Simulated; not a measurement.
# AcClO (P4/nmm): the host for defect calculations, part 3 of 3

Before any defect goes in: AcClO (P4/nmm) at rest, and how it screens a charge.

Plane-wave PAW DFT, PBEsol; relaxation of the host's cell and atoms; PAW set dft+soft_1 (the session's first sound run).

So far. Step 3 (Dielectric tensors of the host): The principal values of the electronic dielectric tensor are 4.09, 4.21 and 4.21. The principal values of the static dielectric tensor are 10.58, 15.22 and 15.22.

### 5. Defect free supercell relaxed from displaced atoms

This step: plane-wave PAW DFT, PBEsol; relaxation of the defect-free supercell from random displacements, a test of the host's stability; PAW set dft+soft_1.

pristine.rattled/input.yaml

```yaml
crystal:
  lattice:
    - [8.4177970394, 0.0, 0.0]
    - [0.0, 8.4177970394, 0.0]
    - [0.0, 0.0, 14.0759084798]
  atoms:
    - { symbol: Ac, position: [0.0, 0.25, 0.41021707] }
    - { symbol: Ac, position: [0.25, 0.0, 0.08978293] }
    - { symbol: Cl, position: [0.25, 0.0, 0.3157310368] }
    - { symbol: Cl, position: [0.0, 0.25, 0.1842689632] }
    - { symbol: O, position: [0.0, 0.0, 0.0] }
    - { symbol: O, position: [0.25, 0.25, 0.0] }
    - { symbol: Ac, position: [0.0, 0.25, 0.91021707] }
    - { symbol: Ac, position: [0.25, 0.0, 0.58978293] }
    - { symbol: Cl, position: [0.25, 0.0, 0.8157310368] }
    - { symbol: Cl, position: [0.0, 0.25, 0.6842689632] }
    - { symbol: O, position: [0.0, 0.0, 0.5] }
    - { symbol: O, position: [0.25, 0.25, 0.5] }
    - { symbol: Ac, position: [0.0, 0.75, 0.41021707] }
    - { symbol: Ac, position: [0.25, 0.5, 0.08978293] }
    - { symbol: Cl, position: [0.25, 0.5, 0.3157310368] }
    - { symbol: Cl, position: [0.0, 0.75, 0.1842689632] }
    - { symbol: O, position: [0.0, 0.5, 0.0] }
    - { symbol: O, position: [0.25, 0.75, 0.0] }
    - { symbol: Ac, position: [0.0, 0.75, 0.91021707] }
    - { symbol: Ac, position: [0.25, 0.5, 0.58978293] }
    - { symbol: Cl, position: [0.25, 0.5, 0.8157310368] }
    - { symbol: Cl, position: [0.0, 0.75, 0.6842689632] }
    - { symbol: O, position: [0.0, 0.5, 0.5] }
    - { symbol: O, position: [0.25, 0.75, 0.5] }
    - { symbol: Ac, position: [0.5, 0.25, 0.41021707] }
    - { symbol: Ac, position: [0.75, 0.0, 0.08978293] }
    - { symbol: Cl, position: [0.75, 0.0, 0.3157310368] }
    - { symbol: Cl, position: [0.5, 0.25, 0.1842689632] }
    - { symbol: O, position: [0.5, 0.0, 0.0] }
    - { symbol: O, position: [0.75, 0.25, 0.0] }
    - { symbol: Ac, position: [0.5, 0.25, 0.91021707] }
    - { symbol: Ac, position: [0.75, 0.0, 0.58978293] }
    - { symbol: Cl, position: [0.75, 0.0, 0.8157310368] }
    - { symbol: Cl, position: [0.5, 0.25, 0.6842689632] }
    - { symbol: O, position: [0.5, 0.0, 0.5] }
    - { symbol: O, position: [0.75, 0.25, 0.5] }
    - { symbol: Ac, position: [0.5, 0.75, 0.41021707] }
    - { symbol: Ac, position: [0.75, 0.5, 0.08978293] }
    - { symbol: Cl, position: [0.75, 0.5, 0.3157310368] }
    - { symbol: Cl, position: [0.5, 0.75, 0.1842689632] }
    - { symbol: O, position: [0.5, 0.5, 0.0] }
    - { symbol: O, position: [0.75, 0.75, 0.0] }
    - { symbol: Ac, position: [0.5, 0.75, 0.91021707] }
    - { symbol: Ac, position: [0.75, 0.5, 0.58978293] }
    - { symbol: Cl, position: [0.75, 0.5, 0.8157310368] }
    - { symbol: Cl, position: [0.5, 0.75, 0.6842689632] }
    - { symbol: O, position: [0.5, 0.5, 0.5] }
    - { symbol: O, position: [0.75, 0.75, 0.5] }
basis:
  ecutwfc: 420
  xc_grid: 2
hamiltonian:
  xc: pbesol
  pseudopotentials:
    kind: paw
    paw: { Cl: "soft_1/Cl.paw", O: "soft_1/O.paw" }
    xc_functional: pbe
kpoints:
  mp_grid: { grid: [1, 1, 1] }
scf:
  occupations: { method: fermi_dirac, width: 0.01 }
  max_iter: 100
  lower_state_search: "off"
output:
  forces: true
relax:
  f_tol: 0.015
  max_steps: 120
  random_displacement: { amplitude: 0.06, seed: 905 }
checkpoint:
  write: "../pristine.rattled.run"
  compress: false
  write_wavefunctions: false
  write_every: 100000
```

Command:

```
dft run input.yaml --threads 4 --pin off --max-ram 17899MiB --backend cpu --events-out ev --progress --plain --runs-dir out
```

Numbers of over 12 decimals in the logs are rounded to 6 here.

Log:

```text
[...]
Crystal: 48 atoms, lattice volume = 997.409 Å³
Basis set: ecut = 420 eV, 19475 PW (Γ), exchange–correlation on 128×128×216 points (8 copies of the dense FFT grid, shifted against one another)
Bands: 327, of which v1, the nominal top of the filled ones, is band 272 counted from 1 (271 counted from 0)
Symmetry: 1 space group operations
k-points: 1
[...]
SCF iter   1: F=—  HF=-279832.637871 eV  |F-HF|=—  |Δ(HF+E_count)|=         —  Δρ=7.11e-2  dr2=1.30e2  ethr=3.10e-3  ⟨swp⟩=10.0  Hψ=1640  notcnv=0  defer=28
[...]
SCF iter   9: F=-279791.367448 eV  HF=-279791.367444 eV  |F-HF|=4.10e-6  |Δ(HF+E_count)|=   7.99e-5  Δρ=2.20e-5  dr2=5.34e-6  ethr=1.03e-9  ⟨swp⟩=3.0  Hψ=1247  notcnv=0
SCF 1 converged in 9 iterations: F = -279791.367448 eV  dr2 = 5.34e-6
[...]
relax step   1: F+E_penalty+E_count = -279791.36744769 eV  Δ(F+E_penalty+E_count) = +0.000e0 eV  max|allowed force component| = 7.566e-1 eV/Å  Δτ_max = 0.0000 Å  (9 SCF iters, dr2 threshold 5.63e-6 eV, accepted)
[...]
relax step   2: F+E_penalty+E_count = -279790.66326484 eV  Δ(F+E_penalty+E_count) = +7.042e-1 eV  max|allowed force component| = 1.782e0 eV/Å  Δτ_max = 0.1942 Å  (7 SCF iters, dr2 threshold 3.58e-5 eV, rejected (line search))
relax step   3: F+E_penalty+E_count = -279791.87801058 eV  Δ(F+E_penalty+E_count) = -5.106e-1 eV  max|allowed force component| = 1.753e-2 eV/Å  Δτ_max = 0.0682 Å  (9 SCF iters, accepted)
SCF iter   1: F=—  HF=-279791.878032 eV  |F-HF|=—  |Δ(HF+E_count)|=         —  Δρ=3.75e-4  dr2=1.08e-3  ethr=5.35e-6  ⟨swp⟩=4.0  Hψ=492  notcnv=0  defer=51
[...]
SCF iter   6: F=-279791.878404 eV  HF=-279791.878404 eV  |F-HF|=3.14e-9  |Δ(HF+E_count)|=   6.86e-8  Δρ=1.28e-6  dr2=1.42e-8  ethr=1.84e-11  ⟨swp⟩=4.0  Hψ=1050  notcnv=0
SCF 4 converged in 6 iterations: F = -279791.878404 eV  dr2 = 1.42e-8
relax step   4: F+E_penalty+E_count = -279791.87840429 eV  Δ(F+E_penalty+E_count) = -3.937e-4 eV  max|allowed force component| = 1.744e-3 eV/Å  Δτ_max = 0.0045 Å  (6 SCF iters, accepted)
SCF converged after 6 iterations
Free energy (F): -279791.878404 eV
[...]
Internal energy: -279791.878404 eV  (E = F + TS)
E sigma→0 (E₀):  -279791.878404 eV
Fermi energy:    11.482818 eV
[...]
--- Forces (eV/Å), atoms counted from 1 ---
  atom   1  Ac    -0.00014091     0.00022343     0.00020346
  atom   2  Ac    -0.00037133    -0.00035159    -0.00014350
  atom   3  Cl     0.00038676     0.00046979     0.00002225
  atom   4  Cl     0.00014837    -0.00011403     0.00001456
  atom   5  O     -0.00010264    -0.00006365     0.00010998
  atom   6  O     -0.00042539    -0.00052498     0.00010590
  atom   7  Ac    -0.00013331     0.00034789    -0.00174401
  atom   8  Ac     0.00017019     0.00056192     0.00119561
  atom   9  Cl    -0.00018494     0.00011367     0.00043314
  atom  10  Cl     0.00044697     0.00013424    -0.00024446
  atom  11  O      0.00026156    -0.00007008     0.00002806
  atom  12  O      0.00032050    -0.00008574     0.00047420
  atom  13  Ac     0.00002738    -0.00000419    -0.00027577
  atom  14  Ac    -0.00045759    -0.00014506    -0.00048978
  atom  15  Cl     0.00005249    -0.00012564     0.00049754
  atom  16  Cl     0.00003399     0.00004284     0.00026930
  atom  17  O     -0.00021209     0.00007371     0.00022402
  atom  18  O     -0.00022633    -0.00036764     0.00049316
  atom  19  Ac     0.00019618    -0.00043031    -0.00164820
  atom  20  Ac     0.00010728     0.00013050     0.00111716
  atom  21  Cl    -0.00027879    -0.00015731     0.00062248
  atom  22  Cl     0.00005382    -0.00006003    -0.00079928
  atom  23  O      0.00011251    -0.00016558     0.00022736
  atom  24  O      0.00046992    -0.00001279    -0.00007038
  atom  25  Ac     0.00040581     0.00002545     0.00021582
  atom  26  Ac    -0.00008931    -0.00023524    -0.00021193
  atom  27  Cl     0.00007430    -0.00040000    -0.00007654
  atom  28  Cl    -0.00008034    -0.00003495    -0.00063033
  atom  29  O     -0.00017476    -0.00028407     0.00011728
  atom  30  O     -0.00038052     0.00027713     0.00009212
  atom  31  Ac    -0.00048843    -0.00013284    -0.00137927
  atom  32  Ac     0.00065612    -0.00005285     0.00075311
  atom  33  Cl    -0.00043098    -0.00027864     0.00045493
  atom  34  Cl    -0.00019009     0.00005779    -0.00016712
  atom  35  O      0.00020015     0.00037323     0.00036569
  atom  36  O     -0.00005669     0.00010812     0.00009152
  atom  37  Ac     0.00048257     0.00034420     0.00022589
  atom  38  Ac    -0.00010627     0.00022537    -0.00040689
  atom  39  Cl     0.00042658     0.00053409     0.00022592
  atom  40  Cl     0.00000645    -0.00014611    -0.00015111
  atom  41  O     -0.00020982     0.00011150     0.00012175
  atom  42  O     -0.00026988     0.00028063     0.00004682
  atom  43  Ac    -0.00039140    -0.00070537    -0.00143539
  atom  44  Ac     0.00022114     0.00012046     0.00077270
  atom  45  Cl     0.00006043     0.00011597     0.00047538
  atom  46  Cl    -0.00011474     0.00000089    -0.00051755
  atom  47  O     -0.00000792     0.00022436     0.00005626
  atom  48  O      0.00018638     0.00003830     0.00033932
  max |Σ_I F_I| component: 1.66e-5 eV/Å
--- Relaxed structure (4 steps of the walk, 3 accepted, 0 SCFs on fresh bases) ---
  F+E_penalty+E_count = -279791.87840429 eV   max|allowed force component| = 1.744e-3 eV/Å
  atoms:
    - { symbol: Ac, position: [-0.000745, 0.250673, 0.410388] }
    - { symbol: Ac, position: [0.249388, 0.000749, 0.089806] }
    - { symbol: Cl, position: [0.249257, 0.000661, 0.316148] }
    - { symbol: Cl, position: [-0.000653, 0.250731, 0.184043] }
    - { symbol: O, position: [-0.000615, 0.000742, 0.000113] }
    - { symbol: O, position: [0.249393, 0.250750, 0.000109] }
    - { symbol: Ac, position: [-0.000613, 0.250735, 0.910418] }
    - { symbol: Ac, position: [0.249252, 0.000669, 0.589780] }
    - { symbol: Cl, position: [0.249360, 0.000723, 0.816150] }
    - { symbol: Cl, position: [-0.000724, 0.250692, 0.684040] }
    - { symbol: O, position: [-0.000749, 0.000676, 0.500088] }
    - { symbol: O, position: [0.249250, 0.250676, 0.500078] }
    - { symbol: Ac, position: [-0.000749, 0.750677, 0.410391] }
    - { symbol: Ac, position: [0.249388, 0.500747, 0.089805] }
    - { symbol: Cl, position: [0.249287, 0.500707, 0.316138] }
    - { symbol: Cl, position: [-0.000669, 0.750712, 0.184037] }
    - { symbol: O, position: [-0.000614, 0.500737, 0.000107] }
    - { symbol: O, position: [0.249388, 0.750750, 0.000104] }
    - { symbol: Ac, position: [-0.000621, 0.750743, 0.910420] }
    - { symbol: Ac, position: [0.249254, 0.500671, 0.589782] }
    - { symbol: Cl, position: [0.249369, 0.500728, 0.816145] }
    - { symbol: Cl, position: [-0.000716, 0.750694, 0.684053] }
    - { symbol: O, position: [-0.000744, 0.500680, 0.500082] }
    - { symbol: O, position: [0.249248, 0.750672, 0.500090] }
    - { symbol: Ac, position: [0.499252, 0.250674, 0.410388] }
    - { symbol: Ac, position: [0.749382, 0.000740, 0.089811] }
    - { symbol: Cl, position: [0.749291, 0.000714, 0.316152] }
    - { symbol: Cl, position: [0.499335, 0.250714, 0.184058] }
    - { symbol: O, position: [0.499388, 0.000749, 0.000110] }
    - { symbol: O, position: [0.749388, 0.250733, 0.000113] }
    - { symbol: Ac, position: [0.499392, 0.250746, 0.910412] }
    - { symbol: Ac, position: [0.749245, 0.000676, 0.589781] }
    - { symbol: Cl, position: [0.749372, 0.000738, 0.816154] }
    - { symbol: Cl, position: [0.499301, 0.250682, 0.684034] }
    - { symbol: O, position: [0.499247, 0.000666, 0.500077] }
    - { symbol: O, position: [0.749256, 0.250675, 0.500085] }
    - { symbol: Ac, position: [0.499248, 0.750667, 0.410387] }
    - { symbol: Ac, position: [0.749384, 0.500733, 0.089809] }
    - { symbol: Cl, position: [0.749263, 0.500664, 0.316145] }
    - { symbol: Cl, position: [0.499350, 0.750738, 0.184046] }
    - { symbol: O, position: [0.499388, 0.500740, 0.000111] }
    - { symbol: O, position: [0.749384, 0.750736, 0.000112] }
    - { symbol: Ac, position: [0.499389, 0.750751, 0.910416] }
    - { symbol: Ac, position: [0.749257, 0.500675, 0.589783] }
    - { symbol: Cl, position: [0.749342, 0.500712, 0.816152] }
    - { symbol: Cl, position: [0.499307, 0.750701, 0.684045] }
    - { symbol: O, position: [0.499254, 0.500672, 0.500086] }
    - { symbol: O, position: [0.749250, 0.750674, 0.500079] }
```

Wall time 37 s (4 threads of Arm Neoverse V1, shared host); peak memory 2 GiB.

The steps of the relaxation:

| step | energy less that of the first step (eV) | largest force component (eV/Å) |
| --- | --- | --- |
| 1 | 0.0000 | 0.7566 |
| 2 | 0.7042 | 1.7819 |
| 3 | -0.5106 | 0.0175 |
| 4 | -0.5110 | 0.0017 |

Relaxation step 2 was tried and not accepted.

The relaxation ends 11 meV an atom lower than the displaced start, with a largest force component of 0.0017 eV/Å.

### 6. Host on a dense mesh

This step: plane-wave PAW DFT, PBEsol; single point of the defect-free host, a test of the k-point sampling; PAW set dft+soft_1.

System of this step: AcClO (P4/nmm). The structure is tetragonal, space group P4/nmm (No. 129). The conventional cell has a = 4.209 Å, b = 4.209 Å, c = 7.038 Å, α = 90.00°, β = 90.00°, γ = 90.00°. Nearest to Ac lie 4 O at 2.45 Å and 6 Cl at 3.18 to 3.86 Å and 4 Ac at 3.90 Å. Nearest to Cl lie 6 Ac at 3.18 to 3.86 Å. Nearest to O lie 4 Ac at 2.45 Å. Farther neighbours and most contacts between anions are not listed.

dense/input.yaml

```yaml
crystal:
  lattice:
    - [4.2088985197, 0.0, 0.0]
    - [0.0, 4.2088985197, 0.0]
    - [0.0, 0.0, 7.0379542399]
  atoms:
    - { symbol: Ac, position: [0.0, 0.5, 0.8204341401] }
    - { symbol: Ac, position: [0.5, 0.0, 0.1795658599] }
    - { symbol: Cl, position: [0.5, 0.0, 0.6314620735] }
    - { symbol: Cl, position: [0.0, 0.5, 0.3685379265] }
    - { symbol: O, position: [0.0, 0.0, 0.0] }
    - { symbol: O, position: [0.5, 0.5, 0.0] }
basis:
  ecutwfc: 420
  xc_grid: 2
hamiltonian:
  xc: pbesol
  pseudopotentials:
    kind: paw
    paw: { Cl: "soft_1/Cl.paw", O: "soft_1/O.paw" }
    xc_functional: pbe
kpoints:
  mp_grid: { grid: [7, 7, 4] }
scf:
  occupations: { method: fermi_dirac, width: 0.01 }
  max_iter: 100
  lower_state_search: "off"
checkpoint:
  write: "../dense.run"
  compress: false
  write_wavefunctions: false
  write_every: 100000
```

Log:

```text
[...]
Crystal: 6 atoms, lattice volume = 124.676 Å³
Basis set: ecut = 420 eV, 2427 PW (Γ), exchange–correlation on 64×64×108 points (8 copies of the dense FFT grid, shifted against one another)
Bands: 40, of which v1, the nominal top of the filled ones, is band 34 counted from 1 (33 counted from 0)
Symmetry: 16 space group operations
[...]
k-points: 30 of 196
[...]
SCF iter   1: F=—  HF=-34979.258295 eV  |F-HF|=—  |Δ(HF+E_count)|=         —  Δρ=7.11e-2  dr2=1.62e1  ethr=3.10e-3  ⟨swp⟩=17.5  Hψ=7982  notcnv=0
[...]
SCF iter   9: F=-34974.106941 eV  HF=-34974.106941 eV  |F-HF|=4.22e-9  |Δ(HF+E_count)|=   5.54e-7  Δρ=6.75e-6  dr2=5.90e-8  ethr=1.47e-10  ⟨swp⟩=1.1  Hψ=3453  notcnv=0
SCF 1 converged in 9 iterations: F = -34974.106941 eV  dr2 = 5.90e-8
[...]
SCF converged after 9 iterations
Free energy (F): -34974.106941 eV
[...]
Internal energy: -34974.106941 eV  (E = F + TS)
E sigma→0 (E₀):  -34974.106941 eV
Fermi energy:    11.491256 eV
[...]
```

Elapsed: 3.1 s, on 4 threads; peak memory 0.58 GiB; 12 s of CPU time.

### 7. Defect free supercell at the zone centre

The supercell is run at the zone centre, to see how far that sampling misses the dense mesh.

System of this step: AcClO (P4/nmm). The cell holds 48 atoms: 16 Ac, 16 Cl and 16 O. Its edges and angles: a = 8.418 Å, b = 8.418 Å, c = 14.076 Å, α = 90.0°, β = 90.0°, γ = 90.0°.

pristine.sampling_gamma/input.yaml, as its differences from pristine.rattled/input.yaml of step 5:

```diff
@@ -69,10 +69,4 @@
   lower_state_search: "off"
-output:
-  forces: true
-relax:
-  f_tol: 0.015
-  max_steps: 120
-  random_displacement: { amplitude: 0.06, seed: 905 }
 checkpoint:
-  write: "../pristine.rattled.run"
+  write: "../pristine.sampling_gamma.run"
   compress: false
```

Log:

```text
[...]
Crystal: 48 atoms, lattice volume = 997.409 Å³
Basis set: ecut = 420 eV, 19475 PW (Γ), exchange–correlation on 128×128×216 points (8 copies of the dense FFT grid, shifted against one another)
Bands: 320, of which v1, the nominal top of the filled ones, is band 272 counted from 1 (271 counted from 0)
Symmetry: 128 space group operations
[...]
k-points: 1
[...]
SCF iter   1: F=—  HF=-279832.998271 eV  |F-HF|=—  |Δ(HF+E_count)|=         —  Δρ=7.09e-2  dr2=1.30e2  ethr=3.10e-3  ⟨swp⟩=10.0  Hψ=1548  notcnv=0  defer=13
[...]
SCF iter  10: F=-279791.877580 eV  HF=-279791.877580 eV  |F-HF|=1.98e-9  |Δ(HF+E_count)|=   3.04e-7  Δρ=1.35e-6  dr2=2.24e-8  ethr=1.84e-11  ⟨swp⟩=3.0  Hψ=735  notcnv=0
SCF 1 converged in 10 iterations: F = -279791.877580 eV  dr2 = 2.24e-8
[...]
SCF converged after 10 iterations
Free energy (F): -279791.877580 eV
[...]
Internal energy: -279791.877580 eV  (E = F + TS)
E sigma→0 (E₀):  -279791.877580 eV
Fermi energy:    11.481373 eV
[...]
```

Run time: 10 s. Hardware: 4 threads; peak memory 1.9 GiB.

### 8. Defect free supercell at the quarter point

The supercell is run at one point off the zone centre, to see how far that sampling misses the dense mesh.

pristine.sampling_quarter/input.yaml, as its differences from pristine.sampling_gamma/input.yaml of step 7:

```diff
@@ -64,3 +64,3 @@
 kpoints:
-  mp_grid: { grid: [1, 1, 1] }
+  mp_grid: { grid: [1, 1, 1], shift: [0.25, 0.25, 0.25] }
 scf:
@@ -70,3 +70,3 @@
 checkpoint:
-  write: "../pristine.sampling_gamma.run"
+  write: "../pristine.sampling_quarter.run"
   compress: false
```

Log:

```text
[...]
Crystal: 48 atoms, lattice volume = 997.409 Å³
Basis set: ecut = 420 eV, 19475 PW (Γ), exchange–correlation on 128×128×216 points (8 copies of the dense FFT grid, shifted against one another)
Bands: 320, of which v1, the nominal top of the filled ones, is band 272 counted from 1 (271 counted from 0)
Symmetry: 32 space group operations
k-points: 1
[...]
SCF iter   1: F=—  HF=-279834.090658 eV  |F-HF|=—  |Δ(HF+E_count)|=         —  Δρ=7.13e-2  dr2=1.30e2  ethr=3.10e-3  ⟨swp⟩=11.0  Hψ=1631  notcnv=0  defer=17
[...]
SCF iter  10: F=-279792.862511 eV  HF=-279792.862511 eV  |F-HF|=5.63e-8  |Δ(HF+E_count)|=   2.84e-7  Δρ=2.28e-6  dr2=7.40e-8  ethr=1.84e-11  ⟨swp⟩=3.0  Hψ=767  notcnv=0
SCF 1 converged in 10 iterations: F = -279792.862511 eV  dr2 = 7.40e-8
[...]
SCF converged after 10 iterations
Free energy (F): -279792.862511 eV
[...]
Internal energy: -279792.862511 eV  (E = F + TS)
E sigma→0 (E₀):  -279792.862511 eV
Fermi energy:    11.769261 eV
[...]
```

It took 12 s on 4 threads; peak memory 2.6 GiB.

### 9. Summary of results

| Item | Value |
| --- | --- |
| primitive cell vectors, lengths | 4.209, 4.209, 7.038 Å |
| electronic dielectric constant | principal values (4.09, 4.21, 4.21) |
| static dielectric constant | principal values (10.58, 15.22, 15.22) |
| gap on the k-mesh of the response run (PBEsol) | 4.19 eV |
| supercell relaxed in its symmetry less the displaced and relaxed one | 0.000 eV |
| energy an atom at the zone centre alone less that on the dense mesh | 0.020 eV |
| energy an atom at one point at (¼, ¼, ¼) less that on the dense mesh | 0.000 eV |

**Reading.** Step 4: First to last step the energy falls by 0.001 eV; the largest move, 0.005 Å, is that of Cl3 and 15 other atoms alike. Step 5: The energy fell by 0.511 eV from the randomly displaced start; the atoms end within 0.005 Å of the sites as typed, once the mean shift is taken out. The displaced cell ends within 0.01 eV of the symmetric one relaxed in its symmetry, so no lower structure shows in this supercell. The k-mesh can miss the band edges, so this gap is an upper bound at this level. All at zero temperature.

[Logs are printed without paths, hosts, clocks, repeated set-up lines and the standing remarks that a program may print on its own settings, such as how far it seeks lower states.]

[Hosts, paths, dates, database ids (printed as entryN), source tags and the programs' standing remarks are cut or masked in the printed files.]

[Runs of the host that timed out are not shown.]

[For some hosts the program warned that the k-mesh of the response run may be too coarse for force constants and the static dielectric constant; such warnings are not always shown.]
